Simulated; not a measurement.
# Angle-resolved view of the (100) face of bcc Na (8-atom slab), part 4 of 4

Aim: the bands that angle-resolved photoemission would see on the (100) face of bcc Na (8-atom slab), and the vacuum level.

DFT, PBEsol, plane-wave PAW, default files, scalar-relativistic (the session's first sound run).

So far, work function, upper face (eV): step 2 (relaxation) 2.68; step 3 (bands by layer) 2.65; step 4 (before relaxation) 2.63.

## Step 5: Other settings

This step: DFT, PBEsol, plane-wave PAW, default files, with spin-orbit coupling; changed: hamiltonian.pseudopotentials = {"kind": "paw_fr"}, magnetization = {"noncollinear": true, "spin_orbit": true}.

Some settings are changed to see whether the read-outs move.

Input file input.yaml:

```yaml
crystal:
  lattice:
    - [4.282, 0.0, 0.0]
    - [0.0, 4.282, 0.0]
    - [0.0, 0.0, 27.987]
  atoms:
    - { symbol: Na, position: [1.0, 1.0, 0.7579421914] }
    - { symbol: Na, position: [0.5, 0.5, 0.6852193192] }
    - { symbol: Na, position: [1.0, 1.0, 0.6120896115] }
    - { symbol: Na, position: [0.5, 0.5, 0.538249902] }
    - { symbol: Na, position: [1.0, 1.0, 0.461750098] }
    - { symbol: Na, position: [0.5, 0.5, 0.3879103885] }
    - { symbol: Na, position: [1.0, 1.0, 0.3147806808] }
    - { symbol: Na, position: [0.5, 0.5, 0.2420578086] }
kpoints:
  mp_grid: { grid: [10, 10, 1] }
scf:
  occupations: { method: fermi_dirac, width: 0.05 }
  n_extra_bands: 18
hamiltonian:
  xc: pbesol
  pseudopotentials: { kind: paw_fr }
output:
  forces: true
  write_potential: true
  volumetric_format: []
  dos:
    projected: true
    de: 0.05
    e_range: [-30, 12]
    method: { smearing: { sigma: 0.15, scheme: gaussian } }
magnetization:
  noncollinear: true
  spin_orbit: true
```

On the command line:

```bash
$ dft run input.yaml --threads 4 --pin off --max-ram 10240MiB --backend cpu --events-out ev --progress --plain --runs-dir out
```

Numbers of over 12 decimals in the logs are rounded to 6 here.

The log of the run:

```text
[...]
non-collinear run that drives no moment, with spin-orbit: no starting moment large enough to seed its density (crystal.atoms[].spin), no starting occupations that ask for one, no magnetisation constraint and no magnetic field, so the semilocal B_xc is pinned to zero
Crystal: 8 atoms, lattice volume = 513.156 Å³
Basis set: ecut = 420 eV, 9965 PW (Γ), exchange–correlation on 60×60×384 points (8 copies of the dense FFT grid, shifted against one another)
Bands: 90, of which v1, the nominal top of the filled ones, is band 72 counted from 1 (71 counted from 0)
Symmetry: 16 space group operations + 16 with time reversal
[...]
k-points: 21 of 100
Projection manifold: j_resolved (fully-relativistic pseudo-atomic orbitals)
[...]
SCF iter   1: F=—  HF=-11806.894317 eV  |F-HF|=—  |Δ(HF+E_count)|=         —  Δρ=5.17e-3  dr2=3.00e0  dr2_m=0.00e0 (ungated)  ethr=3.10e-3  |M|=0.00e0 ∫|m|=0.00e0 μB  |m|>n=0.0e0 m-floor=0.0e0 τ_xc=0.0e0  β_m=1.00  ⟨swp⟩=12.2  Hψ=5697  notcnv=0  defer=46
[...]
spin=Noncollinear: LDOS preconditioning applied to the charge; magnetization (m_x, m_y, m_z) channels mix plain (no charge-response kernel on spin).
SCF iter   2: F=—  HF=-11806.573242 eV  |F-HF|=—  |Δ(HF+E_count)|=   3.21e-1  Δρ=3.17e-3  dr2=7.49e-2  dr2_m=0.00e0 (ungated)  ethr=3.10e-3  |M|=0.00e0 ∫|m|=0.00e0 μB  |m|>n=0.0e0 m-floor=0.0e0 τ_xc=0.0e0  β_m=0.94  ⟨swp⟩=3.0  Hψ=1287  notcnv=0  defer=114
[...]
SCF iter   8: F=-11806.566997 eV  HF=-11806.566997 eV  |F-HF|=1.88e-8  |Δ(HF+E_count)|=   4.86e-8  Δρ=1.61e-6  dr2=1.69e-8  dr2_m=0.00e0 (ungated)  ethr=1.39e-10  |M|=0.00e0 ∫|m|=0.00e0 μB  |m|>n=0.0e0 m-floor=0.0e0 τ_xc=0.0e0  ⟨swp⟩=22.3  Hψ=6819  notcnv=0
SCF 1 converged in 8 iterations: F = -11806.566997 eV  dr2 = 1.69e-8
[...]
SCF converged after 8 iterations
Magnetization: |M| = 0.0000 μB,  M = (+0.0000, +0.0000, +0.0000) μB
Absolute magnetization: 0.0000 μB (∫|m|)
  site 0: m = (+0.0000, +0.0000, +0.0000) μB, |m| = 0.0000 μB  (R = 1.50 Å)
  site 1: m = (+0.0000, +0.0000, +0.0000) μB, |m| = 0.0000 μB  (R = 1.50 Å)
  site 2: m = (+0.0000, +0.0000, +0.0000) μB, |m| = 0.0000 μB  (R = 1.51 Å)
  site 3: m = (+0.0000, +0.0000, +0.0000) μB, |m| = 0.0000 μB  (R = 1.51 Å)
  site 4: m = (+0.0000, +0.0000, +0.0000) μB, |m| = 0.0000 μB  (R = 1.51 Å)
  site 5: m = (+0.0000, +0.0000, +0.0000) μB, |m| = 0.0000 μB  (R = 1.51 Å)
  site 6: m = (+0.0000, +0.0000, +0.0000) μB, |m| = 0.0000 μB  (R = 1.50 Å)
  site 7: m = (+0.0000, +0.0000, +0.0000) μB, |m| = 0.0000 μB  (R = 1.50 Å)
Free energy (F): -11806.566997 eV
[...]
Internal energy: -11806.532777 eV  (E = F + TS)
E sigma→0 (E₀):  -11806.549887 eV
Entropy (-TS):   -0.034220 eV (-4.277 meV/atom)
Fermi energy:    -0.067977 eV
[...]
--- Forces (eV/Å), atoms counted from 1 ---
  atom   1  Na     0.00000000     0.00000000    -0.01522867
  atom   2  Na     0.00000000     0.00000000    -0.00973474
  atom   3  Na     0.00000000     0.00000000    -0.01164359
  atom   4  Na     0.00000000     0.00000000    -0.02302214
  atom   5  Na     0.00000000     0.00000000     0.02302214
  atom   6  Na     0.00000000     0.00000000     0.01164359
  atom   7  Na     0.00000000     0.00000000     0.00973474
  atom   8  Na     0.00000000     0.00000000     0.01522867
  max |Σ_I F_I| component: 5.20e-18 eV/Å
--- Band table (eV; the first three rows and the last of 21) ---
  k-point 0: bands = [... 68 lower, -2.3115, -2.3115, -1.5964, -1.5964, -0.7408, -0.7408, 0.1593, 0.1593, ... 14 higher]
  k-point 1: bands = [... 68 lower, -2.2283, -2.2283, -1.5140, -1.5140, -0.6595, -0.6595, 0.2390, 0.2390, ... 14 higher]
  k-point 2: bands = [... 68 lower, -1.9793, -1.9793, -1.2676, -1.2676, -0.4165, -0.4165, 0.4767, 0.4767, ... 14 higher]
  k-point 20: bands = [... 68 lower, 0.9637, 0.9637, 0.9637, 0.9637, 1.1462, 1.1462, 1.1462, 1.1462, ... 14 higher]
```

Wall time 27 s (4 threads of Intel Xeon 6975P-C (Granite Rapids), shared host); peak memory 2.8 GiB.

Numbers from this step:

- free energy: -11806.5670 eV
- energy at zero smearing: -11806.5499 eV
- smearing term TS: 0.03422 eV
- Fermi energy: -0.06798 eV
- share of occupied states in no projected shell: 0.0057 of the occupied states in the window
- DOS at the Fermi level: 4.332 states/eV/cell
- work function, upper face: 2.647 eV
- work function, lower face: 2.647 eV

The DOS has structure finer than the step of the table below, so its rows give means over 1 eV, whole bins alone (the curve runs from -27.3 to 1.88 eV). Peaks (eV: height): total -24.8: 99.4; Na 3s -1.4: 3.24, -0.7: 4.03, -0.1: 4.09, 0.5: 3.68; Na 3p* 1.7: 3.38; Na 2p -24.8: 99.3.

* holds the states left over by the projection beside any projected weight of its own. The DOS by E, zero at the Fermi level; means over each step; values in states/eV/cell:

```
E (eV)  total   Na 3s   Na 3p*  Na 2p
   -26  0.417  1.3e-4        0  0.417
   -25   47.2  0.0205        0   47.2
   -24  0.384  1.7e-4        0  0.384
   -23      0       0        0      0
   -22      0       0        0      0
   -21      0       0        0      0
   -20      0       0        0      0
   -19      0       0        0      0
   -18      0       0        0      0
   -17      0       0        0      0
   -16      0       0        0      0
   -15      0       0        0      0
   -14      0       0        0      0
   -13      0       0        0      0
   -12      0       0        0      0
   -11      0       0        0      0
   -10      0       0        0      0
    -9      0       0        0      0
    -8      0       0        0      0
    -7      0       0        0      0
    -6      0       0        0      0
    -5      0       0        0      0
    -4      0  2.0e-5        0      0
    -3  0.674   0.671  0.00259      0
    -2   2.14    2.12   0.0247      0
    -1   3.24    3.12    0.117      0
     0   4.09    3.48    0.610      0
     1   5.15    2.65     2.50      0
```

The two runs compared:

| quantity | this run | base run | difference |
| --- | --- | --- | --- |
| work function, upper face (eV) | 2.6465 | 2.6467 | -2.0e-4 |
| work function, lower face (eV) | 2.6465 | 2.6467 | -2.0e-4 |

The work function move by 0.00 eV at most against the base run, so this change doesn't matter for them.

## Step 6: Summary of results

```json
{
 "work function": "2.65 eV"
}
```

The Fermi level of the (100) face of bcc Na (8-atom slab) lies 2.65 eV below the vacuum. No level with weight over 0.3 between −3.0 and 3.0 eV at the labelled points has over 36 % of its weight in the top region and under 6 % in the middle, the test used here for a surface state; levels near these limits can still be surface states of a thicker slab. At 21.2 eV the valence spectrum has its highest listed peaks within 10.8 eV at 0.2 eV (Na 3s) and 0.7 eV (Na 3s). At 1486.7 eV the valence spectrum has its highest listed peaks within 13 eV at 0.2 eV (Na 3s) and 0.7 eV (Na 3s), and the deeper Na 2p line at 24.9 eV is higher still (without the spin–orbit splitting that a measurement shows). The shell named is the one with most of the intensity, cross sections included, not always the one with most states there. In the main run, from 1486.7 eV towards hard X-rays the Na 3s share grows by 17 points, as its cross section falls more slowly with photon energy than those of the shells it gains on. With the starting positions, the work function stays within 0.02 eV. Small or evenly spaced maxima in the DOS and spectra can be ripples of the k-mesh or the slab's few quantum-well levels.

[Logs are printed without paths, hosts, clocks, repeated set-up lines and the standing remarks that a program may print on its own settings, such as how far it seeks lower states.]

[Hosts, paths, dates, database ids (printed as entryN), source tags and the programs' standing remarks are cut or masked in the printed files.]

[Maps of the electrostatic potential energy from the program leave out the sawtooth potential of an applied field or a dipole correction, so their vacuum need not be flat; work functions include it.]
